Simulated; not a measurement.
# Te2Mo (P6_3/mmc): G0W0 under other settings

A base run on Te2Mo (P6_3/mmc), then changed inputs.

Calculated with an electronic-structure code; G0W0 on PBE, plane waves, norm-conserving pseudopotentials.

**1. Starting point**

It takes space group P6_3/mmc (No. 194, hexagonal). Conventional cell: a = 3.518 Å, b = 3.518 Å, c = 13.974 Å, α = 90.00°, β = 90.00°, γ = 120.00°. Te has 3 Mo at 2.72 Å nearest. Mo has 6 Te at 2.72 Å nearest. Farther neighbours and most contacts between anions are not listed.

Coordinates:

```cif
data_structure
_symmetry_space_group_name_H-M 'P6_3/mmc'
_symmetry_Int_Tables_number 194
_cell_length_a 3.5182
_cell_length_b 3.5182
_cell_length_c 13.9736
_cell_angle_alpha 90.000
_cell_angle_beta 90.000
_cell_angle_gamma 120.000
_cell_volume 149.79
loop_
_atom_site_label
_atom_site_type_symbol
_atom_site_symmetry_multiplicity
_atom_site_Wyckoff_symbol
_atom_site_fract_x
_atom_site_fract_y
_atom_site_fract_z
_atom_site_occupancy
Te1 Te 4 f 0.33333 0.66667 0.62100 1
Mo1 Mo 2 c 0.33333 0.66667 0.25000 1
```

The cell and positions come from the Crystallography Open Database and are kept as given unless a step says otherwise. Spin-orbit coupling is left out unless a step names it.

**2. The base run: 6×6×2 mesh, 340 empty bands, screening to 100 eV, norm-conserving files**

Now the one-shot GW correction: screening in the RPA, then the self-energy of the levels asked for. This step takes norm-conserving files.

Contents of input.yaml:

```yaml
crystal:
  lattice:
    - [3.5182, 0.0, 0.0]
    - [-1.7591, 3.0468505756, 0.0]
    - [0.0, 0.0, 13.9736]
  atoms:
    - { symbol: Te, position: [0.3333333333, 0.6666666667, 0.621] }
    - { symbol: Te, position: [0.6666666667, 0.3333333333, 0.121] }
    - { symbol: Te, position: [0.3333333333, 0.6666666667, 0.879] }
    - { symbol: Te, position: [0.6666666667, 0.3333333333, 0.379] }
    - { symbol: Mo, position: [0.3333333333, 0.6666666667, 0.25] }
    - { symbol: Mo, position: [0.6666666667, 0.3333333333, 0.75] }
kpoints:
  mp_grid: { grid: [6, 6, 2] }
hamiltonian:
  xc: pbe
  pseudopotentials: { kind: nc }
scf:
  occupations: { method: fixed }
gw:
  n_empty_bands: 340
  ecut_chi: 100
  qp_bands: [v2, c2]
  qp_kpoints: band_edges
  screening: { model: contour_deformation }
```

Command:

```
$ dft run input.yaml --threads 2 --pin off --max-ram 73728MiB --backend cuda --events-out ev --progress --plain --runs-dir out --devices 1 --max-vram 13GiB
```

Numbers of over 12 decimals in the logs are rounded to 6 here.

The program printed:

```text
GPUs: using 1 of 1 available (devices: 1).
Engine: dft, x86_64-unknown-linux-gnu
Pseudopotentials: kind: nc
Pseudopotential: Te, nc, valence charge 16, recommended cutoff 1120 eV (normal), Te.nc.paw (PseudoDojo's, or run here from an input of PseudoDojo's: the run reads no file of this project's for it)
Pseudopotential: Mo, nc, valence charge 14, recommended cutoff 1088.45545 eV (normal), Mo.nc.paw
Functional definition: PBE
  parameter kappa = 0.804
  parameter beta = 0.066725
  exchange = pbe_x(kappa = kappa, mu = beta*pi^2/3)
  correlation = pbe_c(beta = beta)
device memory: the entry about to start is reckoned to put 3.8 GiB on a device that reports 58.9 GiB free (of which the cap on the GPU budget leaves the run 13.0 GiB)
GPU FFT provider: cuFFT
GPU libraries: cuBLAS 13.8.2, cuFFT 12.4.0, cuSOLVER 12.3.4
Crystal: 6 atoms, lattice volume = 149.789 Å³
Basis set: ecut = 1120 eV, 12821 PW (Γ)
Bands: 56, of which v1, the nominal top of the filled ones, is band 46 counted from 1 (45 counted from 0)
Symmetry: 24 space group operations
Space group: P63/mmc (ITA 194), of the structure as read, at distance tolerance 5.3e-5 Å
k-points: 14 of 72
Non-local potential: Te, projectors of the file, l = 0: 3, l = 1: 2, l = 2: 2, l = 3: 2
Non-local potential: Mo, projectors of the file, l = 0: 2, l = 1: 2, l = 2: 2, l = 3: 1
Initial density: superposition of atomic densities (chi_scale 0.1, normalization cell, long waves kept (reshape's long-wave potential 0.01 eV rms))
Initial wavefunctions: pseudopotential atomic-orbital guess
GPU buffer pool allocated for 256000 grid points (all kernels)
GPU transforms: local potential and band sums: pruned to the plane-wave sphere, on 40×40×160
Functional: x = pbe(κ = 0.804, μ = 0.219515), c = pbe(β = 0.066725)
SCF iter   1: F=—  HF=-15232.094705 eV  |F-HF|=—  |Δ(HF+E_count)|=         —  Δρ=5.54e-2  dr2=6.34e0  ethr=3.10e-3  ⟨swp⟩=5.1  Hψ=2505  notcnv=0  defer=94
preconditioner: auto → Resta (q_TF=auto, 2.515 Å⁻¹)  ε∞=6.4  [insulator: Δε(μ)=0.754 eV  Ē_g=7.836 eV  n_scr=52 (ndim 8)  ℏωp=18.2 eV  f_vac=0.008  ε∞_Penn≈6.4]
SCF iter   2: F=—  HF=-15231.021639 eV  |F-HF|=—  |Δ(HF+E_count)|=    1.07e0  Δρ=2.17e-2  dr2=2.56e0  ethr=3.10e-3  ⟨swp⟩=3.0  Hψ=1405  notcnv=0  defer=64
SCF iter   3: F=—  HF=-15230.750155 eV  |F-HF|=—  |Δ(HF+E_count)|=   2.71e-1  Δρ=1.41e-2  dr2=4.18e-1  ethr=2.78e-3  ⟨swp⟩=1.9  Hψ=849  notcnv=0  defer=101
SCF iter   4: F=—  HF=-15230.649660 eV  |F-HF|=—  |Δ(HF+E_count)|=   1.00e-1  Δρ=2.22e-3  dr2=6.73e-3  ethr=4.54e-4  ⟨swp⟩=3.0  Hψ=1083  notcnv=0  defer=108
SCF iter   5: F=—  HF=-15230.651238 eV  |F-HF|=—  |Δ(HF+E_count)|=   1.58e-3  Δρ=1.04e-3  dr2=1.50e-3  ethr=7.32e-6  ⟨swp⟩=2.0  Hψ=1456  notcnv=0  defer=110
[...]
Internal energy: -15230.651256 eV  (E = F + TS)
E sigma→0 (E₀):  -15230.651256 eV
Fermi energy:    12.782871 eV
--- Per-component energies (eV) ---
  E_band       = -1117.850044
  E_kinetic    = 7422.595515
  E_local      = -11136.811745  (includes V_loc(G=0)·N_el)
  E_nonlocal   = -2745.515675
  E_hartree    = 3784.310190
  E_xc         = -3238.607925
  E_vxc        = -2226.738934  (∫ρ·V_xc dr)
  E_ewald      = -9316.621616
  E_smearing   = -0.000000  (= −TS)
  E_closure    = 0.000000  (closes the sum)
  Σ components = -15230.651256   (vs F -15230.651256, Δ=0.00e0)
--- Band table (eV; the first three rows and the last of 14) ---
  k-point 0: bands = [... 42 lower, 11.7628, 11.7628, 12.4611, 12.7829, 15.6762, 15.6762, 15.8086, 15.8086, ... 6 higher]
  k-point 1: bands = [... 42 lower, 11.7452, 11.7452, 12.7018, 12.7018, 15.7138, 15.7138, 15.7138, 15.7138, ... 6 higher]
  k-point 2: bands = [... 42 lower, 11.5519, 11.7888, 12.3375, 12.5045, 14.5791, 14.8449, 14.8734, 15.1116, ... 6 higher]
  k-point 13: bands = [... 42 lower, 10.7946, 10.7946, 12.5679, 12.5679, 13.7559, 13.7559, 14.4069, 14.4069, ... 6 higher]
--- G₀W₀: contour deformation, 7 samples at zero and on the imaginary axis and 1 off it, 72 q-points, 340 empty bands' worth ---
  eigenvalues of the whole cell's RPA ε∞ on this k-mesh (on a slab, of 1 + 4πα/V) = 10.7467, 19.8313, 19.8313; static W/v taken at q = 0 is 0.053470
  gw.qp_kpoints: band_edges: 13 of 14 stored k-points solved, in 1 pass; an edge of the gap read off the rows below is read off those points alone
    valence top: of the k-points left out ik 5 came nearest to being solved in a further pass, in band 46 (counted from 1, as in the quasiparticle table): it holds the edge there only if its correction is more favourable than any solved in that band by at least 0.787 eV; those differ by 0.447 eV
    conduction bottom: of the k-points left out ik 5 came nearest to being solved in a further pass, in band 47 (counted from 1, as in the quasiparticle table): it holds the edge there only if its correction is more favourable than any solved in that band by at least 0.511 eV; those differ by 0.264 eV
    ik  band        ε_KS         Σx   Σc(E_QP)       V_xc       Z   E_QP_lin       E_QP  E_QP is
     0    45     12.4611   -16.2020     1.1981   -14.6891  0.7663    12.1445    12.1464  root
     0    46     12.7829   -18.8110     0.4145   -18.5108  0.7263    12.8970    12.8972  root
     0    47     15.6762   -12.6045    -3.9715   -16.8123  0.7300    15.9141    15.9124  root
     0    48     15.6762   -12.6045    -3.9715   -16.8123  0.7300    15.9141    15.9124  root
     1    45     12.7018   -18.1943     0.6171   -17.5968  0.7350    12.7214    12.7214  root
     1    46     12.7018   -18.1943     0.6171   -17.5968  0.7350    12.7214    12.7214  root
     1    47     15.7138   -12.5783    -3.9974   -16.8036  0.7278    15.9434    15.9418  root
     1    48     15.7138   -12.5783    -3.9974   -16.8036  0.7278    15.9434    15.9418  root
[...]
13    45     12.5679   -18.0577     0.3396   -17.8465  0.7184    12.6960    12.6963  root
    13    46     12.5679   -18.0577     0.3396   -17.8465  0.7184    12.6960    12.6963  root
    13    47     13.7559   -15.3313    -3.8819   -19.6369  0.7108    14.1838    14.1796  root
    13    48     13.7559   -15.3313    -3.8819   -19.6369  0.7108    14.1838    14.1796  root
[key lines of the parts left out:]
SCF converged after 9 iterations
Free energy (F): -15230.651256 eV
```

Wall time 1.8 min (1 × NVIDIA H100 80GB HBM3 (shared by 6 runs) with 2 threads of AMD EPYC 7R13 (Zen 3), shared host); peak memory 2.8 GiB.

Numbers from this step:

- bands summed: 386
- RPA ε∞ on this mesh (eigenvalues): 10.75, 19.83, 19.83
- plane waves in the screening matrix: 329
- q-points in the mesh: 72
- G0W0 gap on the mesh: 0.9770 eV
- k of the valence top: 0, 0, 0
- k of the conduction bottom: 0.1667, 0.1667, 0
- starting gap on the mesh: 0.8202 eV
- Z at the valence top: 0.7263
- Z at the conduction bottom: 0.7386
- least direct G0W0 gap on the computed points: 1.307 eV

The gap on the mesh goes from 0.82 eV to 0.98 eV, a correction of +0.16 eV. Between the two edge states, bare exchange in place of the xc potential would open the gap by 4.04 eV, and correlation takes back 3.88 eV.

**3. Variant: static remainder**

input.yaml, as its differences from that of step 2:

```diff
@@ -20,3 +20,3 @@
 gw:
-  n_empty_bands: 340
+  n_empty_bands: 158
   ecut_chi: 100
@@ -25 +25,2 @@
   screening: { model: contour_deformation }
+  static_remainder: true
```

The program printed:

```text
Warning: gw takes pair_densities: pseudo, which can misplace gaps by tens of per cent, since gw.static_remainder lacks the terms of the atoms
GPUs: using 1 of 1 available (devices: 1).
[...]
GPU FFT provider: cuFFT
GPU libraries: cuBLAS 13.8.2, cuFFT 12.4.0, cuSOLVER 12.3.4
Crystal: 6 atoms, lattice volume = 149.789 Å³
Basis set: ecut = 1120 eV, 12821 PW (Γ)
Bands: 56, of which v1, the nominal top of the filled ones, is band 46 counted from 1 (45 counted from 0)
[... 1 set-up line as in the run before ...]
[...]
k-points: 14 of 72
[...]
GPU buffer pool allocated for 256000 grid points (all kernels)
[...]
SCF iter   1: F=—  HF=-15232.094705 eV  |F-HF|=—  |Δ(HF+E_count)|=         —  Δρ=5.54e-2  dr2=6.34e0  ethr=3.10e-3  ⟨swp⟩=5.1  Hψ=2505  notcnv=0  defer=94
[...]
SCF iter   9: F=-15230.651256 eV  HF=-15230.651256 eV  |F-HF|=1.00e-7  |Δ(HF+E_count)|=   2.08e-6  Δρ=7.71e-6  dr2=8.79e-8  ethr=1.09e-10  ⟨swp⟩=11.3  Hψ=3990  notcnv=0
SCF 1 converged in 9 iterations: F = -15230.651256 eV  dr2 = 8.79e-8
[...]
NSCF: frozen V_eff on 14 k-points
[...]
G₀W₀ screening: q 1/14
[... further progress lines ...]
SCF converged after 9 iterations
Free energy (F): -15230.651256 eV
[...]
Internal energy: -15230.651256 eV  (E = F + TS)
E sigma→0 (E₀):  -15230.651256 eV
Fermi energy:    12.782871 eV
[...]
--- Band table (eV; the first three rows and the last of 14) ---
  k-point 0: bands = [... 42 lower, 11.7628, 11.7628, 12.4611, 12.7829, 15.6762, 15.6762, 15.8086, 15.8086, ... 6 higher]
  k-point 1: bands = [... 42 lower, 11.7452, 11.7452, 12.7018, 12.7018, 15.7138, 15.7138, 15.7138, 15.7138, ... 6 higher]
  k-point 2: bands = [... 42 lower, 11.5519, 11.7888, 12.3375, 12.5045, 14.5791, 14.8449, 14.8734, 15.1116, ... 6 higher]
  k-point 13: bands = [... 42 lower, 10.7946, 10.7946, 12.5679, 12.5679, 13.7559, 13.7559, 14.4069, 14.4069, ... 6 higher]
[...]
static-remainder magnitude (band-truncation diagnostic): 1.3293 eV
[...]
0    45     12.4611   -15.1724     1.6645   -12.6115  0.7664    11.5416    11.5648  root
     0    46     12.7829   -16.7015     0.3925   -15.9918  0.7267    12.4641    12.4656  root
     0    47     15.6762   -11.0161    -3.5990   -14.1848  0.7297    15.2514    15.2458  root
     0    48     15.6762   -11.0161    -3.5990   -14.1848  0.7297    15.2514    15.2458  root
     1    45     12.7018   -16.3416     0.7043   -15.1948  0.7353    12.2558    12.2593  root
     1    46     12.7018   -16.3416     0.7043   -15.1948  0.7353    12.2558    12.2593  root
     1    47     15.7138   -10.9870    -3.6202   -14.1681  0.7275    15.2804    15.2747  root
     1    48     15.7138   -10.9870    -3.6202   -14.1681  0.7275    15.2804    15.2747  root
[...]
13    45     12.5679   -16.0553     0.2629   -15.5649  0.7186    12.3394    12.3403  root
    13    46     12.5679   -16.0553     0.2629   -15.5649  0.7186    12.3394    12.3403  root
    13    47     13.7559   -12.8630    -4.0254   -16.9253  0.7111    13.7929    13.7928  root
    13    48     13.7559   -12.8630    -4.0254   -16.9253  0.7111    13.7929    13.7928  root
```

It took 38 s on 1 × NVIDIA H100 80GB HBM3 (shared by 6 runs) with 2 threads; peak memory 2 GiB; 59 s of CPU time.

Against the base:

```
         setting  base  variant
     empty bands   340      158
static remainder     -     true
```

```
                                    quantity  variant   base
                    starting gap on the mesh    0.820  0.820
                        G0W0 gap on the mesh    1.010  0.977
least direct G0W0 gap on the computed points    1.314  1.307
                        Z at the valence top    0.718  0.726
                  Z at the conduction bottom    0.739  0.739
```

**4. Summary of results**

```
base             : 0.98 eV, 1.8 min
static remainder : 1.01 eV, 38 s
```

**Reading.** Static remainder: the gap moves by +0.03 eV and the time by a factor of 0.35; such settings are too crude to quote. The variant differs from the base in empty bands and static remainder together, so the change can't be laid to one of them. This option needs pseudo pair densities, which the log warns can misplace gaps. All runs here use a coarse mesh and modest cutoffs; they test settings and are not final values. The 6×6×2 mesh is coarse for this cell (its supercell is 21 Å along the shortest edge). The RPA ε∞ on it, from the PBE start, is 10.75 and 19.83; such meshes misread the long-range screening, most where the gap is narrow. The many-body steps are scalar-relativistic: spin-orbit coupling is not in them.

[Paths, hosts, dates, memory and timing lines, banners, echoed tables and standing remarks are left out of the program output.]

[Logs are printed without paths, hosts, clocks, repeated set-up lines and the standing remarks that a program may print on its own settings, such as how far it seeks lower states.]

[Runs of the session that timed out or met a known fault of the program may be left out.]

[Cells called generated may have been cut or substituted from an entry of the Crystallography Open Database or the Materials Project.]

[Hosts, paths, dates, database ids (printed as entryN), source tags and the programs' standing remarks are cut or masked in the printed files.]
